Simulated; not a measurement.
# How well the gap of Si3NiP4 (I-42m) can be computed, part 3 of 3

Aim: a best estimate of the quasiparticle gap of Si3NiP4 (I-42m), with each correction and its cost laid out.

Density functionals, hybrids, G0W0, plane waves, PAW. Known limits of the many-body steps: not at the basis limit; no spin polarisation; d states lean on the start; coarse k mesh.

So far. Step 9 (G0W0@HSE06, 4×4×4 mesh, 1091 empty bands, screening to …): Against the run with 4×4×4 mesh, 1091 empty bands, screening to 230 eV on LDA, the gap moves by +0.09 eV, while the start moved by +0.64 eV. Step 10 (G0W0@LDA, 4×4×4 mesh, 1091 empty bands, screening to …): Against the run with 4×4×4 mesh, 1091 empty bands, screening to 230 eV, the gap moves by −0.09 eV.

In doubt: one-shot GW on d or f shells is unsure (steps 6, 7, 8, 9, 10, 11, 12), so the values of those runs are not to be relied on; masses and optical values from hybrid runs of this build are listed as unsure (steps 9, 12), which bears on the screening that GW takes from such a start.

**11. G0W0@LDA, 4×4×4 mesh, 1617 empty bands, screening to 299 eV, hard PAW files**

Level of this step: G0W0 on LDA, plane waves, PAW.

Other atomic data (hard PAW) test the pseudisation: the cutoff goes from 420 to 920 eV, with the same valence electrons. Bands and screening cutoff change too, so the step is no clean test of the files.

File input.yaml:

```yaml
crystal:
  lattice:
    - [-2.5799, 2.5799, 5.175]
    - [2.5799, -2.5799, 5.175]
    - [2.5799, 2.5799, -5.175]
  atoms:
    - { symbol: Si, position: [0.5, 0.5, 0.0] }
    - { symbol: Si, position: [0.25, 0.75, 0.5] }
    - { symbol: Si, position: [0.75, 0.25, 0.5] }
    - { symbol: Ni, position: [0.0, 0.0, 0.0] }
    - { symbol: P, position: [0.6386, 0.1242, 0.0] }
    - { symbol: P, position: [0.8758, 0.8758, 0.5144] }
    - { symbol: P, position: [0.1242, 0.6386, 0.0] }
    - { symbol: P, position: [0.3614, 0.3614, 0.4856] }
kpoints:
  mp_grid: { grid: [4, 4, 4] }
hamiltonian:
  xc: lda
  pseudopotentials: { kind: paw, source: dft }
scf:
  occupations: { method: fixed }
gw:
  n_empty_bands: 1617
  ecut_chi: 299.0
  qp_bands: [v2, c2]
  qp_kpoints: band_edges
  screening: { model: contour_deformation }
```

On the command line:

```console
dft run input.yaml --threads 3 --pin off --max-ram 92160MiB --backend cuda --events-out ev --progress --plain --runs-dir out --devices 1 --max-vram 13GiB
```

Numbers of over 12 decimals in the logs are rounded to 6 here.

Log:

```text
GPUs: using 1 of 1 available (devices: 1).
[...]
GPU FFT provider: cuFFT
GPU libraries: cuBLAS 13.8.2, cuFFT 12.4.0, cuSOLVER 12.3.4
Crystal: 8 atoms, lattice volume = 137.777 Å³
Basis set: ecut = 920 eV, 8717 PW (Γ)
Bands: 33, of which v1, the nominal top of the filled ones, is band 25 counted from 1 (24 counted from 0)
Symmetry: 8 space group operations
[...]
k-points: 13 of 64 (time reversal used)
[...]
1    27     10.6658    -9.5372    -4.5466   -14.2876  0.7383    10.8706    10.8696  root
[...]
12    24      7.6250   -20.9801     2.4307   -18.4639  0.6975     7.5393     7.5395  root
    12    25      7.7164   -30.6176     4.1728   -26.5919  0.6539     7.8626     7.8634  root
    12    26      8.9451    -9.1469    -3.8305   -13.1546  0.7566     9.1229     9.1223  root
    12    27      9.0415   -15.5302    -2.5416   -18.3277  0.7317     9.2982     9.2974  root
[key lines of the parts left out:]
SCF converged after 15 iterations
Free energy (F): -10505.341719 eV
Fermi energy:    8.651057 eV
```

Run time: 5.8 min. Hardware: 1 × NVIDIA H100 80GB HBM3 (shared by 6 runs) with 3 threads of AMD EPYC 7R13 (Zen 3), shared host; peak memory 10 GiB.

Numbers from this step:

```yaml
bands_summed: 1642
rpa_eps_infinity_on_this_mesh_eigenvalues: 18.84, 18.84, 20.50
plane_waves_in_the_screening_matrix: 1599
g0w0_gap_on_the_mesh: 0.5613 eV
k_of_the_valence_top: 0, 0, 0
k_of_the_conduction_bottom: -0.5, -0.5, -0.5
starting_gap_on_the_mesh: 0.2940 eV
least_direct_g0w0_gap_on_the_computed_points: 0.8003 eV
```

Against the run with 4×4×4 mesh, 1091 empty bands, screening to 230 eV, the gap moves by +0.07 eV.

**12. G0W0@PBE0, 4×4×4 mesh, 1091 empty bands, screening to 230 eV**

This step: G0W0 on PBE0, plane waves, PAW.

Changes to input.yaml since step 11:

```diff
@@ -17,4 +17,3 @@
 hamiltonian:
-  xc: lda
-  pseudopotentials: { kind: paw, source: dft }
+  xc: pbe0
 scf:
@@ -22,4 +21,4 @@
 gw:
-  n_empty_bands: 1617
-  ecut_chi: 299.0
+  n_empty_bands: 1091
+  ecut_chi: 230.0
   qp_bands: [v2, c2]
```

Log:

```text
GPUs: using 1 of 1 available (devices: 1).
[...]
GPU FFT provider: cuFFT
GPU libraries: cuBLAS 13.8.2, cuFFT 12.4.0, cuSOLVER 12.3.4
Crystal: 8 atoms, lattice volume = 137.777 Å³
Basis set: ecut = 420 eV, 2705 PW (Γ)
Bands: 33, of which v1, the nominal top of the filled ones, is band 25 counted from 1 (24 counted from 0)
Symmetry: 8 space group operations
[...]
k-points: 13 of 64 (time reversal used)
[...]
1    26     10.2980    -9.1541    -3.7034   -12.5511  0.7993     9.9923     9.9915  root
     1    27     11.6566    -9.0204    -4.2367   -12.8760  0.7887    11.2771    11.2755  root
[...]
12    24      7.0492   -22.6572     2.6987   -20.5831  0.7533     7.6687     7.6737  root
    12    25      7.1160   -30.3086     4.0214   -27.3287  0.7248     8.1419     8.1575  root
    12    26      9.7628    -8.3195    -3.7190   -11.7026  0.8025     9.4278     9.4269  root
    12    27      9.7940   -12.8998    -2.8244   -15.6187  0.7903     9.6885     9.6884  root
[key lines of the parts left out:]
Free energy (F): -10774.788616 eV
Fermi energy:    8.162264 eV
```

It took 6.8 min on 1 × NVIDIA H100 80GB HBM3 (shared by 6 runs) with 3 threads; peak memory 4.5 GiB; 9.6 min of CPU time.

This step gave:

```yaml
bands_summed: 1116
rpa_eps_infinity_on_this_mesh_eigenvalues: 9.748, 9.748, 10.31
plane_waves_in_the_screening_matrix: 1065
g0w0_gap_on_the_mesh: 0.7531 eV
k_of_the_valence_top: 0, 0, 0
k_of_the_conduction_bottom: -0.5, -0.5, -0.5
starting_gap_on_the_mesh: 1.589 eV
least_direct_g0w0_gap_on_the_computed_points: 1.063 eV
```

Against the run with 4×4×4 mesh, 1091 empty bands, screening to 230 eV on HSE06, the gap moves by +0.17 eV, while the start moved by +0.66 eV.

**13. The ladder**

Times are wall times on 1 × NVIDIA H100 80GB HBM3 (shared by 6 runs) with 3 threads of AMD EPYC 7R13 (Zen 3), shared host, good to a factor of about two. G0W0 rows are gaps on the mesh, lowered by the amount that the mesh misses the start's edges, a rough step that assumes the same correction there.

```tsv
level	gap (eV)	least direct gap (eV)	time
LDA	0.29	0.50	8.3 s
HSE06	0.93	1.02	32 s
PBE0	1.59	1.66	32 s
G0W0@LDA (179 empty bands)	0.44	-	19 s
G0W0@LDA (507 empty bands)	0.47	-	41 s
G0W0@LDA (1091 empty bands)	0.49	-	3.1 min
G0W0@HSE06 (1091 empty bands)	0.58	-	3.8 min
G0W0@LDA (1091 empty bands, plasmon pole)	0.40	-	2.4 min
G0W0@LDA (1617 empty bands, hard PAW)	0.56	-	5.8 min
G0W0@PBE0 (1091 empty bands)	0.75	-	6.8 min
```

**14. Adding up the best estimate**

```tsv
term	eV	running total (eV)
G0W0 on the mesh, top rung	0.495	0.495
to the limit, by a line in one over the bands through the two top rungs	+0.025	0.520
```

Changes that are not added in, each against a run with equal bands and cutoff:

```tsv
change	eV
start HSE06	+0.09
plasmon pole in place of full frequency	−0.09
start PBE0	+0.26
```

**15. What came out**

```json
{
 "LDA gap": "0.29 eV, indirect",
 "HSE06": "0.93 eV",
 "PBE0": "1.59 eV",
 "G0W0, top rung on the mesh": "0.50 eV",
 "best estimate, G0W0@LDA": "0.52 eV",
 "GW settings of the top rung": "4×4×4 mesh, 1091 empty bands, screening to 230 eV",
 "known limits": "one-shot GW, static lattice; one k mesh, untested; no spin polarisation; d states lean on the start; coarse k mesh"
}
```

In words: The best estimate for G0W0@LDA is 0.52 eV, indirect by LDA, against 0.29 eV at the start. The pair of rungs below gives a limit −0.04 eV away. On hard PAW files with 1642 bands the gap on the mesh is 0.56 eV, against a limit of 0.52 eV on default PAW files, so the softer files leave the limit too low. Of the changes left open the largest, +0.26 eV, comes from starting at PBE0. Among the functionals LDA comes nearest: −0.23 eV from the estimate. That ranking leans on the start chosen for G0W0. The RPA ε∞ on the GW mesh averages 19.4 against 18.7 from perturbation theory, which takes a denser mesh of its own and holds the xc response as well. All runs took 25 min, 90 % of it in G0W0. The 4×4×4 mesh is coarse for this cell (its supercell is 25 Å along the shortest edge). The RPA ε∞ on it, from the LDA start, is 18.86 and 20.52; such meshes misread the long-range screening, most where the gap is narrow. The runs have no spin polarisation. For a closed low-spin shell that is the natural state; where a d or f shell is open it is a constraint, and the gap is then not the crystal's own. With d states at the gap, one-shot GW leans hard on its start.

[Paths, hosts, dates, memory and timing lines, banners, echoed tables and standing remarks are left out of the program output.]

[Logs are printed without paths, hosts, clocks, repeated set-up lines and the standing remarks that a program may print on its own settings, such as how far it seeks lower states.]

[Runs of the session that timed out or met a known fault of the program may be left out.]

[Cells called generated may have been cut or substituted from an entry of the Crystallography Open Database or the Materials Project.]

[Hosts, paths, dates, database ids (printed as entryN), source tags and the programs' standing remarks are cut or masked in the printed files.]
